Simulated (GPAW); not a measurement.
**The (100) face of fcc Al (8-atom slab): surface electronic structure**

How far below the vacuum do the levels of the (100) face of fcc Al (8-atom slab) lie, and where along the normal do they sit?

From the literature, measured:
- Work function, clean Al(100): 4.41 eV (quoted literature experimental value). Quoted in “Microstructure, Corrosion and Mechanical Properties of TiC Particles/Al-5Mg Composite Fillers for Tungsten Arc Welding of 5083 Aluminum Alloy”, 2019, pmc:6766326.
- Band energy, surface-state band bottom at Gamma-bar, energy below Fermi level: 2.76 eV (angle-resolved UPS (He I); sputtered and annealed clean single-crystal surface; Band bottom from a parabolic fit to the photoemission dispersion; Table II credits the experimental values to ref. 10). Quoted in “Theoretical analysis of the electronic structure of the stable and metastable c(2x2) phases of Na on Al(001): Comparison with angle-resolved ultra-violet photoemission spectra”, 1998, arxiv:cond-mat/9808012.

Calculated with GPAW 26.7.0; DFT, PBEsol, PAW datasets of GPAW, plane waves, scalar-relativistic.

### 1. The structure

The cell holds 8 atoms: 8 Al. Cell: a = 2.864 Å, b = 4.050 Å, c = 30.174 Å, α = 90.0°, β = 90.0°, γ = 135.0°. It derives from Al. How the cell was made: stoichiometric; both faces alike. Regions: L1, 1 atom (1 Al); L2, 1 atom (1 Al); L3, 1 atom (1 Al); mid, 2 atoms (2 Al); rest, 3 atoms (3 Al). Vacuum lies along c.

Structure file:

```xyz
8
Lattice="2.8635 0.0000 0.0000 -2.8635 2.8635 0.0000 0.0000 0.0000 30.1736" Properties=species:S:1:pos:R:3
Al    0.0000    2.8635   22.1736
Al    1.4318    1.4318   20.1488
Al    0.0000    2.8635   18.1240
Al    1.4318    1.4318   16.0992
Al    0.0000    2.8635   14.0744
Al    1.4318    1.4318   12.0496
Al    0.0000    2.8635   10.0248
Al    1.4318    1.4318    8.0000
```

### 2. Relaxation

The cut or typed positions aren't at rest, and spectra shift with geometry, so the relaxation comes first. 2 atoms are held to stand for the bulk.

Input file run.py:

```python
import json
import numpy as np
from ase import Atoms
from ase.parallel import paropen
from gpaw import GPAW, PW, FermiDirac, Mixer, MixerDif, setup_paths
from ase.constraints import FixAtoms
from ase.optimize import BFGS

setup_paths.insert(0, '.')
atoms = Atoms(['Al', 'Al', 'Al', 'Al', 'Al', 'Al', 'Al', 'Al'],
              cell=[[2.863507, 0.0, 0.0], [-2.863507, 2.863507, 0.0], [0.0, 0.0, 30.173635]],
              scaled_positions=[[1.0, 1.0, 0.734868], [1.0, 0.5, 0.667763], [1.0, 1.0, 0.600658], [1.0, 0.5, 0.533553], [1.0, 1.0, 0.466447], [1.0, 0.5, 0.399342], [1.0, 1.0, 0.332237], [1.0, 0.5, 0.265132]],
              pbc=(True, True, True))
params = dict(mode=PW(420),
              xc='PBEsol',
              kpts={'size': (14, 14, 1), 'gamma': True},
              occupations=FermiDirac(0.05),
              nbands=-8,
              maxiter=200,
              txt='gs.txt',
              mixer=Mixer(0.05, 8, 80))
atoms.set_constraint(FixAtoms([3, 4]))
atoms.calc = calc = GPAW(**params)
opt = BFGS(atoms, trajectory='relax.traj', logfile='relax.log')
done = opt.run(fmax=0.03, steps=45)
atoms.get_potential_energy()
ef = calc.get_fermi_level()
nk, ns = len(calc.get_ibz_k_points()), calc.get_number_of_spins()
out = dict(free=atoms.get_potential_energy(force_consistent=True), ef=ef, nel=calc.get_number_of_electrons(), cell=atoms.cell[:], frac=atoms.get_scaled_positions(wrap=False),
           eig=[[calc.get_eigenvalues(k, s) for k in range(nk)] for s in range(ns)], forces=atoms.get_forces(apply_constraint=False), done=bool(done))
out['v'] = calc.get_electrostatic_potential().mean(axis=(0, 1))
with paropen('out.json', 'w') as f:
    json.dump(out, f, default=lambda a: a.tolist())
```

The run is started by

```
$ gpaw-setup -f PBEsol Al > setup.log
$ OMP_NUM_THREADS=1 mpirun -n 4 gpaw python run.py > run.log
```

Numbers of over 12 decimals in the logs are rounded to 6 here.

What it wrote:

```text
__  _  _
 | _ |_)|_||  |
 |__||  | ||/\| - 26.7.0

units:  Angstrom and eV
cores:  4
OpenMP: True

Versions:

Paths:

Git-hashes:

OMP_NUM_THREADS: 1

Environment variables:
  GPAW_CPUPY:          False
  GPAW_DEBUG:          False
  GPAW_MPI_BACKEND:    cgpaw
  GPAW_MPI_OPTIONS:    None
  GPAW_NO_C_EXTENSION: False
  GPAW_NO_GPU_MPI:     False
  GPAW_TRACE:          False
  GPAW_USE_GPUS:       False

Input parameters:
  mode=PW(ecut=420.0),
  kpts=MonkhorstPack(size=(14, 14, 1), gamma=True),
  maxiter=200,
  mixer=Pulay(name='pulay', nmaxold=8, beta=0.05, weight=80, sigma=0.015, g_ss=None),
  nbands=-8,
  occupations=Occupations(name='fermi-dirac', width=0.05, fixmagmom=False),
  xc=XC(name='PBEsol')

Diagonalizing LCAO Hamiltonian
Converting LCAO to pw mode

        Al

          Al
        Al

          Al
        Al

          Al
        Al

          Al

Atoms  # Å, Bohr magnetons
|   | symbol |        x |        y |         z |    initial magnetic moments |
|---|--------|----------|----------|-----------|-----------------------------|
| 0 |     Al | 0.000000 | 2.863507 | 22.173639 | ( 0.0000,  0.0000,  0.0000) |
| 1 |     Al | 1.431753 | 1.431753 | 20.148837 | ( 0.0000,  0.0000,  0.0000) |
| 2 |     Al | 0.000000 | 2.863507 | 18.124035 | ( 0.0000,  0.0000,  0.0000) |
| 3 |     Al | 1.431753 | 1.431753 | 16.099233 | ( 0.0000,  0.0000,  0.0000) |
| 4 |     Al | 0.000000 | 2.863507 | 14.074402 | ( 0.0000,  0.0000,  0.0000) |
| 5 |     Al | 1.431753 | 1.431753 | 12.049600 | ( 0.0000,  0.0000,  0.0000) |
| 6 |     Al | 0.000000 | 2.863507 | 10.024798 | ( 0.0000,  0.0000,  0.0000) |
| 7 |     Al | 1.431753 | 1.431753 |  7.999996 | ( 0.0000,  0.0000,  0.0000) |

Unit cell  # Å
| periodic |         x |        y |         z |   lengths |     angles |
|----------|-----------|----------|-----------|-----------|------------|
|      yes |  2.863507 | 0.000000 |  0.000000 |  2.863507 |  90.000000 |
|      yes | -2.863507 | 2.863507 |  0.000000 |  4.049610 |  90.000000 |
|      yes |  0.000000 | 0.000000 | 30.173635 | 30.173635 | 135.000000 |

Number of symmetries: 4
Symmetry operations  # r_c * U_cc + t_c -> r_c
|   | kind |            matrix            |
|---|------|------------------------------|
| 0 |  σ   |  1, 1, 0,  0,-1, 0,  0, 0, 1 |
| 1 |  E   |  1, 0, 0,  0, 1, 0,  0, 0, 1 |
| 2 |  C2  | -1, 0, 0,  0,-1, 0,  0, 0, 1 |
| 3 |  σ   | -1,-1, 0,  0, 1, 0,  0, 0, 1 |

BZ-sampling:
  Number of BZ points: 196
  Number of IBZ points: 57

  Monkhorst-Pack size: [14, 14, 1]
  Monkhorst-Pack shift: [0.035714, 0.035714, 0.0]

K-points  # in reciprocal-cell coordinates
|     |                                coordinates |     weight |
|-----|--------------------------------------------|------------|
|   0 | (  0.00000000,   0.00000000,   0.00000000) | 0.00510204 |
|   1 | (  0.07142857,  -0.14285714,   0.00000000) | 0.01020408 |
|   2 | (  0.07142857,  -0.07142857,   0.00000000) | 0.02040816 |
|   3 | (  0.07142857,   0.00000000,   0.00000000) | 0.01020408 |
|   4 | (  0.14285714,  -0.28571429,   0.00000000) | 0.01020408 |
|   5 | (  0.14285714,  -0.21428571,   0.00000000) | 0.02040816 |
|   6 | (  0.14285714,  -0.14285714,   0.00000000) | 0.02040816 |
|   7 | (  0.14285714,  -0.07142857,   0.00000000) | 0.02040816 |
|   8 | (  0.14285714,   0.00000000,   0.00000000) | 0.01020408 |
|   9 | (  0.21428571,  -0.42857143,   0.00000000) | 0.01020408 |
| ... |                                            |            |
|  56 | (  0.50000000,   0.50000000,   0.00000000) | 0.01020408 |

Plane wave coefficients: 4868
Cutoff: 420.0 eV

Spin-components: 1 (collinear spins)
Bands:           20
Projectors:      40
Spin-degeneracy: 2
Datatype:        complex128

  Storage: CPU
  Wave functions: 88_153_920 bytes (22_038_480 per core)
  Projectors: 96_969_312 bytes (24_242_328 per core)

Parallelization:
  kpt:    4
  domain: 1
  band:   1

Density:
  Valence electrons: 24.0
  Components: 1
  Grid points: [ 20  20 144]
  Charge: 0.0  # |e|

Potential:
  Grid points: [ 20  20 144]

species:
  Al:
    name:    Aluminium
    Z:       13.0
    valence: 3
    core:    10
    charge:  0.0  # [|e|]
    compensation charges:
      type: gauss
      rc: 0.34  # [Å]
      lmax: 2
    cutoffs:
      filter: 1.91  # [Å]
      core: 2.36  # [Å]
    projectors
    | kind |    occ | energy [eV] | rcut [Å] |
    |------|--------|-------------|----------|
    |   3s |  2.000 |      -7.715 |    1.085 |
    |   3p |  1.000 |      -2.689 |    1.085 |
    |    s |        |      19.497 |    1.085 |
    |    p |        |      24.522 |    1.085 |
    |    d |        |       0.000 |    1.085 |

    Using partial waves for Al as LCAO basis

Reference energy: -52721.021815  # eV

eigensolver:
  PPCG
  Converge bands: occupied
  niter=2

density mixing:
  Pulay-Mixer
  Linear mixing parameters: 0.05
  Old densities: 8
  Fourier metric: weight=80, sigma=0.015

occupation numbers:
  Fermi-Dirac:
    width: 0.0500  # eV

poisson solver:
  ecut: 3360.0  # eV

xc functional:
  name: PBEsol with 2 nearest neighbor stencil

Initialization done in: 5.106 s

convergence criteria:
- Maximum [total energy] change in last 3 cyles: 0.0005 eV / valence electron
- Maximum integral of absolute [dens]ity change: 0.0001 electrons / valence electron
- Maximum integral of absolute [eigenst]ate change: 4e-08 eV^2 / valence electron
maximum number of iterations: 200

SCF iterations
|iter     |     time |      energy | eigst |  dens |
|---------|----------|-------------|-------|-------|
|iter:   1|       0s |  -31.801715 | -0.18 |       |
|iter:   2|       3s |  -31.707490 | -1.65 | -0.92 |
|iter:   3|       6s |  -31.638085 | -2.83 | -0.98 |
|iter:   4|       9s |  -31.580255 | -2.96 | -0.99 |
|iter:   5|      11s |  -31.549393 | -2.87 | -1.09 |
|iter:   6|      14s |  -31.563440 | -3.09 | -1.37 |
|iter:   7|      17s |  -31.543309 | -3.28 | -1.67 |
|iter:   8|      19s |  -31.542895 | -4.08 | -2.13 |
|iter:   9|      22s |  -31.541957c| -4.53 | -2.37 |
|iter:  10|      25s |  -31.542074c| -5.09 | -2.78 |
|iter:  11|      27s |  -31.542032c| -5.74 | -2.99 |
|iter:  12|      30s |  -31.542039c| -6.47 | -3.31 |
|iter:  13|      33s |  -31.542035c| -7.29 | -3.39 |
|iter:  14|      35s |  -31.542047c| -6.60 | -3.36 |
|iter:  15|      38s |  -31.542047c| -7.53c| -3.71 |
|iter:  16|      41s |  -31.542046c| -7.83c| -3.75 |
|iter:  17|      42s |  -31.542047c| -8.18c| -4.29c|

Converged in 17 steps
SCF loop duration: 44.220 s (2.601 s/step)
Energy contributions relative to reference atoms: (reference = -52721.021815)

Energy contributions:
[...]
|iter:   8|     139s |  -31.545871c| -7.71c| -3.93 |
|iter:   9|     141s |  -31.545869c| -8.06c| -4.25c|

Converged in 9 steps
SCF loop duration: 22.134 s (2.459 s/step)
Energy contributions relative to reference atoms: (reference = -52721.021815)

Energy contributions:
  Kinetic:          26.870313
  Coulomb:         -13.795571
  Zero:             -0.046159
  External:          0.000000
  Xc:              -44.561231
  Entropy:          -0.026441
  Spinorbit:         0.000000
  ----------------------------
  Free energy:     -31.559090
  Extrapolated:    -31.545869

dipole moment: (-19.698255, -19.698633, -0.003984)  # |e|*Ang

Fermi level: 1.810
Eigenvalues  # (at kpt = [0.000, 0.000, 0.000])
| band index |      eig [eV] | occ [0-2] |
|------------|---------------|-----------|
[...]
|        ... |               |           |
[...]
No gap
No difference between direct/indirect transitions

Forces  # eV/Ang
|       x |        y |        z |
|---------|----------|----------|
[...]
Force computation time: 0.413  # s

[...]
Atoms  # Å, Bohr magnetons
|   | symbol |        x |        y |         z |    initial magnetic moments |
|---|--------|----------|----------|-----------|-----------------------------|
[...]
Unit cell  # Å
| periodic |         x |        y |         z |   lengths |     angles |
|----------|-----------|----------|-----------|-----------|------------|
|      yes |  2.863507 | 0.000000 |  0.000000 |  2.863507 |  90.000000 |
|      yes | -2.863507 | 2.863507 |  0.000000 |  4.049610 |  90.000000 |
|      yes |  0.000000 | 0.000000 | 30.173635 | 30.173635 | 135.000000 |

Initialization done in: 0.715 s

convergence criteria:
- Maximum [total energy] change in last 3 cyles: 0.0005 eV / valence electron
- Maximum integral of absolute [dens]ity change: 0.0001 electrons / valence electron
- Maximum integral of absolute [eigenst]ate change: 4e-08 eV^2 / valence electron
maximum number of iterations: 200

SCF iterations
|iter     |     time |      energy | eigst |  dens |
|---------|----------|-------------|-------|-------|
|iter:   1|     144s |  -31.645329 | -2.73 |       |
|iter:   2|     147s |  -31.596707 | -2.89 | -1.55 |
|iter:   3|     149s |  -31.557705 | -3.67 | -1.67 |
|iter:   4|     152s |  -31.551898 | -4.02 | -2.14 |
[...]
|iter:  11|     170s |  -31.548108c| -6.61 | -3.31 |
|iter:  12|     173s |  -31.548105c| -7.74c| -3.56 |
|iter:  13|     176s |  -31.548104c| -7.50c| -3.77 |
|iter:  14|     177s |  -31.548104c| -8.27c| -4.11c|

Converged in 14 steps
SCF loop duration: 35.063 s (2.505 s/step)
Energy contributions relative to reference atoms: (reference = -52721.021815)

Energy contributions:
  Kinetic:          27.734293
  Coulomb:         -14.438504
  Zero:             -0.046822
  External:          0.000000
  Xc:              -44.783782
  Entropy:          -0.026579
  Spinorbit:         0.000000
  ----------------------------
  Free energy:     -31.561393
  Extrapolated:    -31.548104

dipole moment: (-19.697421, -19.697571, -0.001577)  # |e|*Ang

Fermi level: 1.799
Eigenvalues  # (at kpt = [0.000, 0.000, 0.000])
| band index |      eig [eV] | occ [0-2] |
|------------|---------------|-----------|
[...]
|        ... |               |           |
[...]
No gap
No difference between direct/indirect transitions

Forces  # eV/Ang
|       x |        y |        z |
|---------|----------|----------|
[...]
Force computation time: 0.449  # s

        Al

          Al
        Al

          Al
        Al

          Al
        Al

          Al

Atoms  # Å, Bohr magnetons
|   | symbol |        x |        y |         z |    initial magnetic moments |
|---|--------|----------|----------|-----------|-----------------------------|
| 0 |     Al | 0.000000 | 2.863507 | 22.103169 | ( 0.0000,  0.0000,  0.0000) |
| 1 |     Al | 1.431753 | 1.431753 | 20.078718 | ( 0.0000,  0.0000,  0.0000) |
| 2 |     Al | 0.000000 | 2.863507 | 18.073536 | ( 0.0000,  0.0000,  0.0000) |
| 3 |     Al | 1.431753 | 1.431753 | 16.099233 | ( 0.0000,  0.0000,  0.0000) |
| 4 |     Al | 0.000000 | 2.863507 | 14.074402 | ( 0.0000,  0.0000,  0.0000) |
| 5 |     Al | 1.431753 | 1.431753 | 12.100079 | ( 0.0000,  0.0000,  0.0000) |
| 6 |     Al | 0.000000 | 2.863507 | 10.094890 | ( 0.0000,  0.0000,  0.0000) |
| 7 |     Al | 1.431753 | 1.431753 |  8.070420 | ( 0.0000,  0.0000,  0.0000) |

Unit cell  # Å
| periodic |         x |        y |         z |   lengths |     angles |
|----------|-----------|----------|-----------|-----------|------------|
|      yes |  2.863507 | 0.000000 |  0.000000 |  2.863507 |  90.000000 |
|      yes | -2.863507 | 2.863507 |  0.000000 |  4.049610 |  90.000000 |
|      yes |  0.000000 | 0.000000 | 30.173635 | 30.173635 | 135.000000 |

Initialization done in: 0.724 s

convergence criteria:
- Maximum [total energy] change in last 3 cyles: 0.0005 eV / valence electron
- Maximum integral of absolute [dens]ity change: 0.0001 electrons / valence electron
- Maximum integral of absolute [eigenst]ate change: 4e-08 eV^2 / valence electron
maximum number of iterations: 200

SCF iterations
|iter     |     time |      energy | eigst |  dens |
|---------|----------|-------------|-------|-------|
|iter:   1|     180s |  -31.670833 | -2.55 |       |
|iter:   2|     183s |  -31.605848 | -2.91 | -1.52 |
|iter:   3|     186s |  -31.567041 | -3.74 | -1.65 |
|iter:   4|     188s |  -31.555020 | -3.75 | -2.00 |
|iter:   5|     191s |  -31.554171 | -5.52 | -2.35 |
|iter:   6|     194s |  -31.551360c| -4.24 | -2.41 |
|iter:   7|     196s |  -31.550689c| -4.51 | -2.40 |
|iter:   8|     199s |  -31.549287c| -4.54 | -2.55 |
|iter:   9|     202s |  -31.548906c| -5.04 | -2.56 |
|iter:  10|     205s |  -31.548637c| -5.33 | -2.78 |
|iter:  11|     208s |  -31.548639c| -6.69 | -3.30 |
|iter:  12|     210s |  -31.548637c| -7.03 | -3.41 |
|iter:  13|     213s |  -31.548636c| -7.72c| -3.86 |
|iter:  14|     214s |  -31.548636c| -8.15c| -3.98 |
|iter:  15|     216s |  -31.548635c| -8.21c| -4.01c|

Converged in 15 steps
SCF loop duration: 37.622 s (2.508 s/step)
Energy contributions relative to reference atoms: (reference = -52721.021815)

Energy contributions:
  Kinetic:          28.917323
  Coulomb:         -15.319087
  Zero:             -0.047713
  External:          0.000000
  Xc:              -45.085453
  Entropy:          -0.027410
  Spinorbit:         0.000000
  ----------------------------
  Free energy:     -31.562340
  Extrapolated:    -31.548635

dipole moment: (-19.696369, -19.696542, -0.001823)  # |e|*Ang

Fermi level: 1.789
Eigenvalues  # (at kpt = [0.000, 0.000, 0.000])
| band index |      eig [eV] | occ [0-2] |
|------------|---------------|-----------|
[...]
|         10 |         3.779 |     0.000 |
|         11 |         5.222 |     0.000 |
|         12 |         5.846 |     0.000 |
|         13 |         6.784 |     0.000 |
|         14 |         6.796 |     0.000 |
|         15 |         7.406 |     0.000 |
|         16 |         7.406 |     0.000 |
|        ... |               |           |
|         19 |         8.602 |     0.000 |

No gap
No difference between direct/indirect transitions

Forces  # eV/Ang
|       x |       y |        z |
|---------|---------|----------|
| 0.00000 | 0.00000 | -0.00170 |  # Al   0
| 0.00000 | 0.00000 | -0.00470 |  # Al   1
| 0.00000 | 0.00000 |  0.02544 |  # Al   2
| 0.00000 | 0.00000 | -0.19792 |  # Al   3
| 0.00000 | 0.00000 |  0.19782 |  # Al   4
| 0.00000 | 0.00000 | -0.02545 |  # Al   5
| 0.00000 | 0.00000 |  0.00472 |  # Al   6
| 0.00000 | 0.00000 |  0.00176 |  # Al   7

Force computation time: 0.477  # s

timing:  # [seconds]
  Total:  224.060  # ━━━━━━━━━━━━━━━━━━━━━━━━━━━━━━━━━━━━━━━━━━━━━━━━━━━━━━━━
  Init:     4.598  # ━
  SCF:    210.907  # ━━━━━━━━━━━━━━━━━━━━━━━━━━━━━━━━━━━━━━━━━━━━━━━━━━━━╸
  Forces:   3.096  # ━
  Move:     4.360  # ━

Max RSS: 277.758  # MiB
```

It took 3.8 min on 4 MPI ranks of Intel Xeon Platinum 8259CL at 2.50GHz (Skylake/Cascade Lake), shared host; 15 min of CPU time.

The steps of the relaxation:

| step | energy less that of the first step (eV) | largest force (eV/Å) |
| --- | --- | --- |
| 1 | 0.0000 | 0.0619 |
| 2 | -0.0002 | 0.0588 |
| 3 | -0.0032 | 0.0542 |
| 4 | -0.0037 | 0.0667 |
| 5 | -0.0038 | 0.0649 |
| 6 | -0.0061 | 0.0445 |
| 7 | -0.0066 | 0.0255 |

The atoms that moved most (Å):

| atom | dx | dy | dz | length |
| --- | --- | --- | --- | --- |
| Al1 | 0.000 | 0.000 | -0.070 | 0.070 |
| Al8 | 0.000 | 0.000 | 0.070 | 0.070 |
| Al2 | 0.000 | 0.000 | -0.070 | 0.070 |
| Al7 | 0.000 | 0.000 | 0.070 | 0.070 |
| Al3 | 0.000 | 0.000 | -0.050 | 0.050 |
| Al6 | 0.000 | 0.000 | 0.050 | 0.050 |

The relaxed structure:

```xyz
8
Lattice="2.8635 0.0000 0.0000 -2.8635 2.8635 0.0000 0.0000 0.0000 30.1736" Properties=species:S:1:pos:R:3
Al    0.0000    2.8635   22.1032
Al    1.4318    1.4318   20.0787
Al    0.0000    2.8635   18.0735
Al    1.4318    1.4318   16.0992
Al    0.0000    2.8635   14.0744
Al    1.4318    1.4318   12.1001
Al    0.0000    2.8635   10.0949
Al    1.4318    1.4318    8.0704
```

Numbers from this step:

* free energy: -31.56 eV
* Fermi energy: 1.789 eV
* work function, upper face: 4.337 eV
* work function, lower face: 4.337 eV

The relaxation ends 0.8 meV an atom lower, with a reported largest force of 0.025 eV/Å.

(Part 1 of 3 ends here.)

[Logs are printed without paths, hosts, clocks, repeated set-up lines and the standing remarks that a program may print on its own settings, such as how far it seeks lower states.]

[Hosts, paths, dates, database ids (printed as entryN), source tags and the programs' standing remarks are cut or masked in the printed files.]

[Maps of the electrostatic potential energy from the unnamed code leave out the sawtooth potential of an applied field or a dipole correction, so their vacuum need not be flat; work functions include it.]
